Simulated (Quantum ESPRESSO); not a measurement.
# Magnetic state of FeP from several starts, part 2 of 2

Aim: find out which collinear order of FeP costs least.

Quantum ESPRESSO 7.5; PBE; plane waves with GBRV 1.5 PBE potentials, no spin-orbit coupling.

So far, absolute magnetization (μB): step 2 (run 1 (ferro ++++)) 2.10.

## 3. Start 2: antiferro ++−−

pw.in reads:

```
&CONTROL
  calculation = 'scf'
  prefix = 'pwscf'
  outdir = './tmp'
  pseudo_dir = './pseudo'
  disk_io = 'nowf'
/
&SYSTEM
  ibrav = 0
  celldm(1) = 8
  nat = 8
  ntyp = 3
  ecutwfc = 40
  ecutrho = 280
  nbnd = 55
  occupations = 'smearing'
  smearing = 'fd'
  degauss = 0.00367493
  nspin = 2
  starting_magnetization(1) = 0.175
  starting_magnetization(2) = -0.175
  starting_magnetization(3) = 0
/
&ELECTRONS
  conv_thr = 1.6d-08
  electron_maxstep = 150
  mixing_beta = 0.3
/
ATOMIC_SPECIES
Fe1    55.8450 fe_pbe_v1.5.uspp.F.UPF
Fe2    55.8450 fe_pbe_v1.5.uspp.F.UPF
P      30.9738 p_pbe_v1.5.uspp.F.UPF
CELL_PARAMETERS alat
   1.2252511760542    0.0000000000000    0.0000000000000
   0.0000000000000    0.7306153629334    0.0000000000000
   0.0000000000000    0.0000000000000    1.3683979299946
ATOMIC_POSITIONS crystal
Fe1     0.9950000000    0.7500000000    0.2000000000
Fe1     0.0050000000    0.2500000000    0.8000000000
Fe2     0.5050000000    0.2500000000    0.7000000000
Fe2     0.4950000000    0.7500000000    0.3000000000
P       0.8100000000    0.7500000000    0.5700000000
P       0.1900000000    0.2500000000    0.4300000000
P       0.6900000000    0.2500000000    0.0700000000
P       0.3100000000    0.7500000000    0.9300000000
K_POINTS automatic
6 10 6 0 0 0
```

Started as:

```sh
$ OMP_NUM_THREADS=1 mpirun -n 4 pw.x -nk 4 -in pw.in > pw.out
```

The log of the run:

```text
[banner, memory and clock lines left out]
Program PWSCF v.7.5 starts

     Message from routine setup:
     using ibrav=0 with symmetry is DISCOURAGED, use correct ibrav instead

     bravais-lattice index     =            0
     lattice parameter (alat)  =       8.0000  a.u.
     unit-cell volume          =     627.1859 (a.u.)^3
     number of atoms/cell      =            8
     number of atomic types    =            3
     number of electrons       =        84.00
     number of Kohn-Sham states=           55
     kinetic-energy cutoff     =      40.0000  Ry
     charge density cutoff     =     280.0000  Ry
     scf convergence threshold =      1.6E-08
     mixing beta               =       0.3000
     number of iterations used =            8  plain     mixing
     Exchange-correlation=  SLA  PW   PBX  PBC
                           (   1   4   3   4   0   0   0)

     celldm(1)=   8.000000  celldm(2)=   0.000000  celldm(3)=   0.000000
     celldm(4)=   0.000000  celldm(5)=   0.000000  celldm(6)=   0.000000

     crystal axes: (cart. coord. in units of alat)
               a(1) = (   1.225251   0.000000   0.000000 )
               a(2) = (   0.000000   0.730615   0.000000 )
               a(3) = (   0.000000   0.000000   1.368398 )

     reciprocal axes: (cart. coord. in units 2 pi/alat)
               b(1) = (  0.816159  0.000000  0.000000 )
               b(2) = (  0.000000  1.368709  0.000000 )
               b(3) = (  0.000000  0.000000  0.730782 )

     PseudoPot. # 1 for Fe read from file:
     fe_pbe_v1.5.uspp.F.UPF
     Pseudo is Ultrasoft + core correction, Zval = 16.0

     PseudoPot. # 2 for Fe read from file:
     fe_pbe_v1.5.uspp.F.UPF
     Pseudo is Ultrasoft + core correction, Zval = 16.0

     PseudoPot. # 3 for P  read from file:
     p_pbe_v1.5.uspp.F.UPF
     Pseudo is Ultrasoft + core correction, Zval =  5.0

     atomic species   valence    mass     pseudopotential
     Fe1              16.00    55.84500     Fe( 1.00)
     Fe2              16.00    55.84500     Fe( 1.00)
     P                 5.00    30.97380     P ( 1.00)

     Starting magnetic structure
     atomic species   magnetization
     Fe1             0.175
     Fe2            -0.175
     P               0.000

      4 Sym. Ops., with inversion, found ( 2 have fractional translation)

   Cartesian axes

     site n.     atom                  positions (alat units)
         1        Fe1    tau(   1) = (   1.2191249   0.5479615   0.2736796  )
         2        Fe1    tau(   2) = (   0.0061263   0.1826538   1.0947183  )
         3        Fe2    tau(   3) = (   0.6187518   0.1826538   0.9578786  )
         4        Fe2    tau(   4) = (   0.6064993   0.5479615   0.4105194  )
         5        P      tau(   5) = (   0.9924535   0.5479615   0.7799868  )
         6        P      tau(   6) = (   0.2327977   0.1826538   0.5884111  )
         7        P      tau(   7) = (   0.8454233   0.1826538   0.0957879  )
         8        P      tau(   8) = (   0.3798279   0.5479615   1.2726101  )

     number of k points=   120  Fermi-Dirac smearing, width (Ry)=  0.0037

     Number of k-points >= 100: set verbosity='high' to print them.

     Dense  grid:    49609 G-vectors     FFT dimensions: (  54,  32,  60)

     Smooth grid:    21437 G-vectors     FFT dimensions: (  40,  24,  45)

     Check: negative core charge=   -0.000036
     Generating pointlists ...
     new r_m :   0.2204 (alat units)  1.7632 (a.u.) for type    1
     new r_m :   0.2204 (alat units)  1.7632 (a.u.) for type    2
     new r_m :   0.2204 (alat units)  1.7632 (a.u.) for type    3

     Initial potential from superposition of free atoms

     starting charge      79.9993, renormalised to      84.0000
     Starting wfcs are   68 randomized atomic wfcs

     Self-consistent Calculation

     iteration #  1     ecut=    40.00 Ry     beta= 0.30
     Davidson diagonalization with overlap
     ethr =  1.00E-02,  avg # of iterations =  4.4

     total energy              =   -1061.69377899 Ry
     estimated scf accuracy    <       6.81232557 Ry

     total magnetization       =    -0.00 Bohr mag/cell
     absolute magnetization    =     7.59 Bohr mag/cell

     iteration #  2     ecut=    40.00 Ry     beta= 0.30
     Davidson diagonalization with overlap
     ethr =  8.11E-03,  avg # of iterations =  2.7

     total energy              =   -1063.00149723 Ry
     estimated scf accuracy    <       6.71569179 Ry

     total magnetization       =    -0.00 Bohr mag/cell
     absolute magnetization    =     4.94 Bohr mag/cell

     [... further iterations left out ...]

     iteration # 15     ecut=    40.00 Ry     beta= 0.30
     Davidson diagonalization with overlap
     ethr =  3.55E-10,  avg # of iterations =  2.6

     total energy              =   -1063.81092513 Ry
     estimated scf accuracy    <       0.00000005 Ry

     total magnetization       =    -0.00 Bohr mag/cell
     absolute magnetization    =     2.91 Bohr mag/cell

     iteration # 16     ecut=    40.00 Ry     beta= 0.30
     Davidson diagonalization with overlap
     ethr =  6.41E-11,  avg # of iterations =  3.0

     Magnetic moment per site  (integrated on atomic sphere of radius R)
     atom   1 (R=0.220)  charge= 14.0785  magn=  0.6481
     atom   2 (R=0.220)  charge= 14.0785  magn=  0.6481
     atom   3 (R=0.220)  charge= 14.0785  magn= -0.6482
     atom   4 (R=0.220)  charge= 14.0785  magn= -0.6482
     atom   5 (R=0.220)  charge=  2.6375  magn= -0.0046
     atom   6 (R=0.220)  charge=  2.6375  magn= -0.0046
     atom   7 (R=0.220)  charge=  2.6375  magn=  0.0046
     atom   8 (R=0.220)  charge=  2.6375  magn=  0.0046

     End of self-consistent calculation

     Number of k-points >= 100: set verbosity='high' to print the bands.

     the Fermi energy is    16.0846 ev

!    total energy              =   -1063.81092518 Ry
     estimated scf accuracy    <       0.00000001 Ry
     smearing contrib. (-TS)   =      -0.00179323 Ry
     internal energy E=F+TS    =   -1063.80913195 Ry

     The total energy is F=E-TS. E is the sum of the following terms:
     one-electron contribution =    -592.89566003 Ry
     hartree contribution      =     345.50018155 Ry
     xc contribution           =    -141.20159787 Ry
     ewald contribution        =    -675.21205561 Ry

     total magnetization       =    -0.00 Bohr mag/cell
     absolute magnetization    =     2.91 Bohr mag/cell

     convergence has been achieved in  16 iterations
```

The job ended after 4.8 min (4 MPI ranks of Arm Neoverse V1, shared host; peak memory 1 GiB).

Spin moment in the atom's sphere by atom:

```csv
atom,spin moment in the atom's sphere (μB)
Fe1,0.648
Fe2,0.648
Fe3,-0.648
Fe4,-0.648
P5,-0.005
P6,-0.005
P7,0.005
P8,0.005
```

Numbers from this step:

```yaml
smearing_term_ts: 0.02440 eV
magnetization: 0 μB
absolute_magnetization: 2.906 μB
final_state: antiferromagnetic
```

Spin density in the ac plane at fractional y = 0.250, with atoms of Fe and P within 0.2 Å of it.

Ten even steps from '_' (-1.3 e/Å³) to '@' (1.3 e/Å³), each cell a mean:
```
++++========================
**++++==================++++
@@##++==================++##
%%++++======....--======++##
++++========..__::======++++
==============----==========
============================
============================
============================
============================
============================
============================
============================
============================
============================
```
Columns run along a (5.2 Å), rows up along c (5.8 Å). Atoms in or near the plane, at fractional coordinates: Fe at (0.00, 0.80), Fe at (0.50, 0.70), P at (0.19, 0.43), P at (0.69, 0.07).

Valence density in the ac plane at fractional y = 0.250, with atoms of Fe and P within 0.2 Å of it. It is the smooth field of the valence electrons, not physical close to the nuclei.

Values in e/Å³, 15 rows by 14 columns, each cell a mean:
```
 1  0  0  0  0  0  0  0  1  1  1  1  1  1
 9  3  1  0  0  0  0  0  1  1  0  1  1  5
22 11  1  0  0  1  2  2  1  0  0  0  2 18
19  7  1  0  0  2 13 19  8  1  0  0  2 13
 3  1  0  0  0  3 17 22 12  1  0  0  1  2
 0  1  1  0  1  1  5  9  4  1  0  0  0  0
 0  1  1  1  1  1  1  1  0  0  0  0  0  0
 0  1  0  0  1  1  0  0  0  0  0  0  0  0
 0  0  1  1  1  1  0  0  0  0  0  0  0  0
 0  1  0  0  1  0  0  0  0  0  0  0  0  0
 0  1  1  0  0  0  0  0  0  0  0  0  0  0
 0  0  0  0  0  0  0  0  0  1  0  0  0  0
 0  0  0  0  0  0  0  0  1  0  0  1  0  0
 0  0  0  0  0  0  0  0  0  1  1  1  1  0
 0  0  0  0  0  0  0  0  1  0  0  1  1  0
```
Columns run along a (5.2 Å), rows up along c (5.8 Å). Atoms in or near the plane, at fractional coordinates: Fe at (0.00, 0.80), Fe at (0.50, 0.70), P at (0.19, 0.43), P at (0.69, 0.07).

## 4. Run 3 (antiferro +−+−)

Changes to pw.in since step 3:

```diff
@@ -38,4 +38,4 @@
 Fe1     0.9950000000    0.7500000000    0.2000000000
-Fe1     0.0050000000    0.2500000000    0.8000000000
-Fe2     0.5050000000    0.2500000000    0.7000000000
+Fe2     0.0050000000    0.2500000000    0.8000000000
+Fe1     0.5050000000    0.2500000000    0.7000000000
 Fe2     0.4950000000    0.7500000000    0.3000000000
```

The log of the run:

```text
     [... lines left out ...]
Program PWSCF v.7.5 starts
     [... lines left out ...]
     number of atoms/cell      =            8
     [... lines left out ...]
     number of electrons       =        84.00
     number of Kohn-Sham states=           55
     kinetic-energy cutoff     =      40.0000  Ry
     charge density cutoff     =     280.0000  Ry
     scf convergence threshold =      1.6E-08
     [... lines left out ...]
      4 Sym. Ops. (no inversion) found ( 3 have fractional translation)
     [... lines left out ...]
     number of k points=    96  Fermi-Dirac smearing, width (Ry)=  0.0037
     [... lines left out ...]
     iteration # 17     ecut=    40.00 Ry     beta= 0.30
     [... lines left out ...]
     Magnetic moment per site  (integrated on atomic sphere of radius R)
     atom   1 (R=0.220)  charge= 14.0782  magn=  0.7548
     atom   2 (R=0.220)  charge= 14.0782  magn= -0.7549
     atom   3 (R=0.220)  charge= 14.0782  magn=  0.7548
     atom   4 (R=0.220)  charge= 14.0782  magn= -0.7549
     atom   5 (R=0.220)  charge=  2.6375  magn=  0.0006
     atom   6 (R=0.220)  charge=  2.6375  magn= -0.0006
     atom   7 (R=0.220)  charge=  2.6375  magn=  0.0006
     atom   8 (R=0.220)  charge=  2.6375  magn= -0.0006
     [... lines left out ...]
     the Fermi energy is    16.0177 ev
!    total energy              =   -1063.81319210 Ry
     estimated scf accuracy    <          4.2E-09 Ry
     smearing contrib. (-TS)   =      -0.00124520 Ry
     [... lines left out ...]
     total magnetization       =    -0.00 Bohr mag/cell
     absolute magnetization    =     3.36 Bohr mag/cell
     convergence has been achieved in  17 iterations
```

Run time: 4 min. Hardware: 4 MPI ranks; peak memory 0.96 GiB; 16 min of CPU time.

Spin moment in the atom's sphere by atom:

```csv
atom,spin moment in the atom's sphere (μB)
Fe1,0.755
Fe2,-0.755
Fe3,0.755
Fe4,-0.755
P5,0.001
P6,-0.001
P7,0.001
P8,-0.001
```

This step gave:

- smearing term TS: 0.01694 eV
- magnetization: 0 μB
- absolute magnetization: 3.365 μB
- final state: antiferromagnetic

## 5. Run 4 (antiferro +−−+)

Changes to pw.in since step 4:

```diff
@@ -39,4 +39,4 @@
 Fe2     0.0050000000    0.2500000000    0.8000000000
-Fe1     0.5050000000    0.2500000000    0.7000000000
-Fe2     0.4950000000    0.7500000000    0.3000000000
+Fe2     0.5050000000    0.2500000000    0.7000000000
+Fe1     0.4950000000    0.7500000000    0.3000000000
 P       0.8100000000    0.7500000000    0.5700000000
```

The log of the run:

```text
     [... lines left out ...]
Program PWSCF v.7.5 starts
     [... lines left out ...]
     number of atoms/cell      =            8
     [... lines left out ...]
     number of electrons       =        84.00
     number of Kohn-Sham states=           55
     kinetic-energy cutoff     =      40.0000  Ry
     charge density cutoff     =     280.0000  Ry
     scf convergence threshold =      1.6E-08
     [... lines left out ...]
      4 Sym. Ops. (no inversion) found ( 3 have fractional translation)
     [... lines left out ...]
     number of k points=    96  Fermi-Dirac smearing, width (Ry)=  0.0037
     [... lines left out ...]
     iteration # 18     ecut=    40.00 Ry     beta= 0.30
     [... lines left out ...]
     Magnetic moment per site  (integrated on atomic sphere of radius R)
     atom   1 (R=0.220)  charge= 14.0792  magn=  0.6261
     atom   2 (R=0.220)  charge= 14.0792  magn= -0.6261
     atom   3 (R=0.220)  charge= 14.0792  magn= -0.6261
     atom   4 (R=0.220)  charge= 14.0792  magn=  0.6261
     atom   5 (R=0.220)  charge=  2.6367  magn=  0.0022
     atom   6 (R=0.220)  charge=  2.6368  magn= -0.0022
     atom   7 (R=0.220)  charge=  2.6368  magn= -0.0022
     atom   8 (R=0.220)  charge=  2.6367  magn=  0.0022
     [... lines left out ...]
     the Fermi energy is    15.9914 ev
!    total energy              =   -1063.81182093 Ry
     estimated scf accuracy    <          2.7E-09 Ry
     smearing contrib. (-TS)   =      -0.00137838 Ry
     [... lines left out ...]
     total magnetization       =     0.00 Bohr mag/cell
     absolute magnetization    =     2.83 Bohr mag/cell
     convergence has been achieved in  18 iterations
```

Wall time 4.2 min (4 MPI ranks); peak memory 0.95 GiB; 17 min of CPU time.

Read from the output:

* smearing term TS: 0.01875 eV
* magnetization: 0 μB
* absolute magnetization: 2.826 μB
* final state: antiferromagnetic
* largest moment: 0.6261 μB

## 6. Run 5, typed as ferri +++−

Changes to pw.in since step 5:

```diff
@@ -14,3 +14,3 @@
   ecutrho = 280
-  nbnd = 55
+  nbnd = 57
   occupations = 'smearing'
@@ -38,5 +38,5 @@
 Fe1     0.9950000000    0.7500000000    0.2000000000
-Fe2     0.0050000000    0.2500000000    0.8000000000
-Fe2     0.5050000000    0.2500000000    0.7000000000
-Fe1     0.4950000000    0.7500000000    0.3000000000
+Fe1     0.0050000000    0.2500000000    0.8000000000
+Fe1     0.5050000000    0.2500000000    0.7000000000
+Fe2     0.4950000000    0.7500000000    0.3000000000
 P       0.8100000000    0.7500000000    0.5700000000
```

The log of the run:

```text
     [... lines left out ...]
Program PWSCF v.7.5 starts
     [... lines left out ...]
     number of atoms/cell      =            8
     [... lines left out ...]
     number of electrons       =        84.00
     number of Kohn-Sham states=           57
     kinetic-energy cutoff     =      40.0000  Ry
     charge density cutoff     =     280.0000  Ry
     scf convergence threshold =      1.6E-08
     [... lines left out ...]
      2 Sym. Ops. (no inversion) found ( 1 have fractional translation)
     [... lines left out ...]
     number of k points=   120  Fermi-Dirac smearing, width (Ry)=  0.0037
     [... lines left out ...]
     iteration # 31     ecut=    40.00 Ry     beta= 0.30
     [... lines left out ...]
     Magnetic moment per site  (integrated on atomic sphere of radius R)
     atom   1 (R=0.220)  charge= 14.0783  magn=  0.6240
     atom   2 (R=0.220)  charge= 14.0796  magn=  0.4967
     atom   3 (R=0.220)  charge= 14.0798  magn=  0.5938
     atom   4 (R=0.220)  charge= 14.0782  magn= -0.7654
     atom   5 (R=0.220)  charge=  2.6369  magn= -0.0159
     atom   6 (R=0.220)  charge=  2.6373  magn= -0.0144
     atom   7 (R=0.220)  charge=  2.6370  magn= -0.0093
     atom   8 (R=0.220)  charge=  2.6366  magn= -0.0121
     [... lines left out ...]
     the Fermi energy is    16.0555 ev
!    total energy              =   -1063.81078275 Ry
     estimated scf accuracy    <          1.0E-09 Ry
     smearing contrib. (-TS)   =      -0.00162765 Ry
     [... lines left out ...]
     total magnetization       =     0.88 Bohr mag/cell
     absolute magnetization    =     2.80 Bohr mag/cell
     convergence has been achieved in  31 iterations
```

Wall time 8.6 min (4 MPI ranks); peak memory 1 GiB; 34 min of CPU time.

Read from the output:

```
smearing term TS       : 0.02215 eV
magnetization          : 0.88 μB
absolute magnetization : 2.796 μB
final state            : ferrimagnetic
largest moment         : 0.7654 μB
```

## 7. Start 6: no spin polarisation

pw.in reads:

```
&CONTROL
  calculation = 'scf'
  prefix = 'pwscf'
  outdir = './tmp'
  pseudo_dir = './pseudo'
  disk_io = 'nowf'
/
&SYSTEM
  ibrav = 0
  celldm(1) = 8
  nat = 8
  ntyp = 2
  ecutwfc = 40
  ecutrho = 280
  nbnd = 55
  occupations = 'smearing'
  smearing = 'fd'
  degauss = 0.00367493
/
&ELECTRONS
  conv_thr = 1.6d-08
  electron_maxstep = 150
  mixing_beta = 0.3
/
ATOMIC_SPECIES
Fe     55.8450 fe_pbe_v1.5.uspp.F.UPF
P      30.9738 p_pbe_v1.5.uspp.F.UPF
CELL_PARAMETERS alat
   1.2252511760542    0.0000000000000    0.0000000000000
   0.0000000000000    0.7306153629334    0.0000000000000
   0.0000000000000    0.0000000000000    1.3683979299946
ATOMIC_POSITIONS crystal
Fe      0.9950000000    0.7500000000    0.2000000000
Fe      0.0050000000    0.2500000000    0.8000000000
Fe      0.5050000000    0.2500000000    0.7000000000
Fe      0.4950000000    0.7500000000    0.3000000000
P       0.8100000000    0.7500000000    0.5700000000
P       0.1900000000    0.2500000000    0.4300000000
P       0.6900000000    0.2500000000    0.0700000000
P       0.3100000000    0.7500000000    0.9300000000
K_POINTS automatic
6 10 6 0 0 0
```

The log of the run:

```text
     [... lines left out ...]
Program PWSCF v.7.5 starts
     [... lines left out ...]
     number of atoms/cell      =            8
     [... lines left out ...]
     number of electrons       =        84.00
     number of Kohn-Sham states=           55
     kinetic-energy cutoff     =      40.0000  Ry
     charge density cutoff     =     280.0000  Ry
     scf convergence threshold =      1.6E-08
     [... lines left out ...]
      8 Sym. Ops., with inversion, found ( 6 have fractional translation)
     [... lines left out ...]
     number of k points=    96  Fermi-Dirac smearing, width (Ry)=  0.0037
     [... lines left out ...]
     iteration # 11     ecut=    40.00 Ry     beta= 0.30
     [... lines left out ...]
     the Fermi energy is    15.9658 ev
!    total energy              =   -1063.80048836 Ry
     estimated scf accuracy    <          8.4E-09 Ry
     smearing contrib. (-TS)   =      -0.00507519 Ry
     [... lines left out ...]
     convergence has been achieved in  11 iterations
```

Wall time 95 s (4 MPI ranks); peak memory 0.66 GiB; 6.3 min of CPU time.

Numbers from this step:

| Item | Value |
| --- | --- |
| smearing term TS | 0.06905 eV |
| final state | non-magnetic (no spin polarisation) |

## 8. The states side by side

An order is kept where moments of 0.15 μB or more survive with the typed signs; meshes match where a doubled cell samples the same k points as the first cell.

Ferrimagnetic means that a moment over 0.15 μB on a transition or rare-earth metal, induced ones included, opposes the net moment. Orders:

```csv
start,final state,typed order kept,energy over the lowest (meV a seeded atom),largest site moment (μB),net moment (μB a cell of the first run),mesh matched,CPU time (s)
ferro ++++,ferromagnetic,yes,19.91,0.4557,1.691,yes,1046
antiferro ++--,antiferromagnetic,yes,7.711,0.6482,0,yes,1157
antiferro +-+-,antiferromagnetic,yes,0,0.7549,0,yes,969.6
antiferro +--+,antiferromagnetic,yes,4.664,0.6261,0,yes,1016
ferri +++-,ferrimagnetic,yes,8.195,0.7654,0.8796,yes,2052
no spin polarisation,non-magnetic,-,43.21,0,0,yes,379.1
```

## 9. Results

```
lowest state found      : antiferromagnetic (from antiferro +-+-)
largest site moment     : 0.755 μB
next state with moments : antiferromagnetic, 4.66 meV a seeded atom higher
state without moments   : 43.2 meV a seeded atom higher
```

**Reading.** Only these 6 starts were compared; other wavevectors, canted and longer-period orders were not. A computed site moment is spin alone and hangs on the region that is counted: the program's spheres do not touch and miss the tail of the moment. Measured moments hold any orbital part as well, and belong to the order of the sample, which need not be the order of this run.

Comparison with the measured values:

| quantity | measured | in the sphere |
| --- | --- | --- |
| moment (Fe) (μB) | 0.46 | 0.75 (+64.1 %) |

Measured values from arxiv:1509.06953 (2015).

**Verdict.** The moment is off by +64.1 %. No cell relaxation is part of this session.

[Logs and program files are shortened in this print: banners, set-up blocks, solver, clock and traceback lines can be left out without a mark of their own.]

[Logs are printed without paths, hosts, clocks, repeated set-up lines and the standing remarks that a program may print on its own settings, such as how far it seeks lower states.]

[Hosts, paths, dates, database ids (printed as entryN), source tags and the programs' standing remarks are cut or masked in the printed files.]

[Where a cell is said to come from a database of computed structures, the database is the Materials Project.]
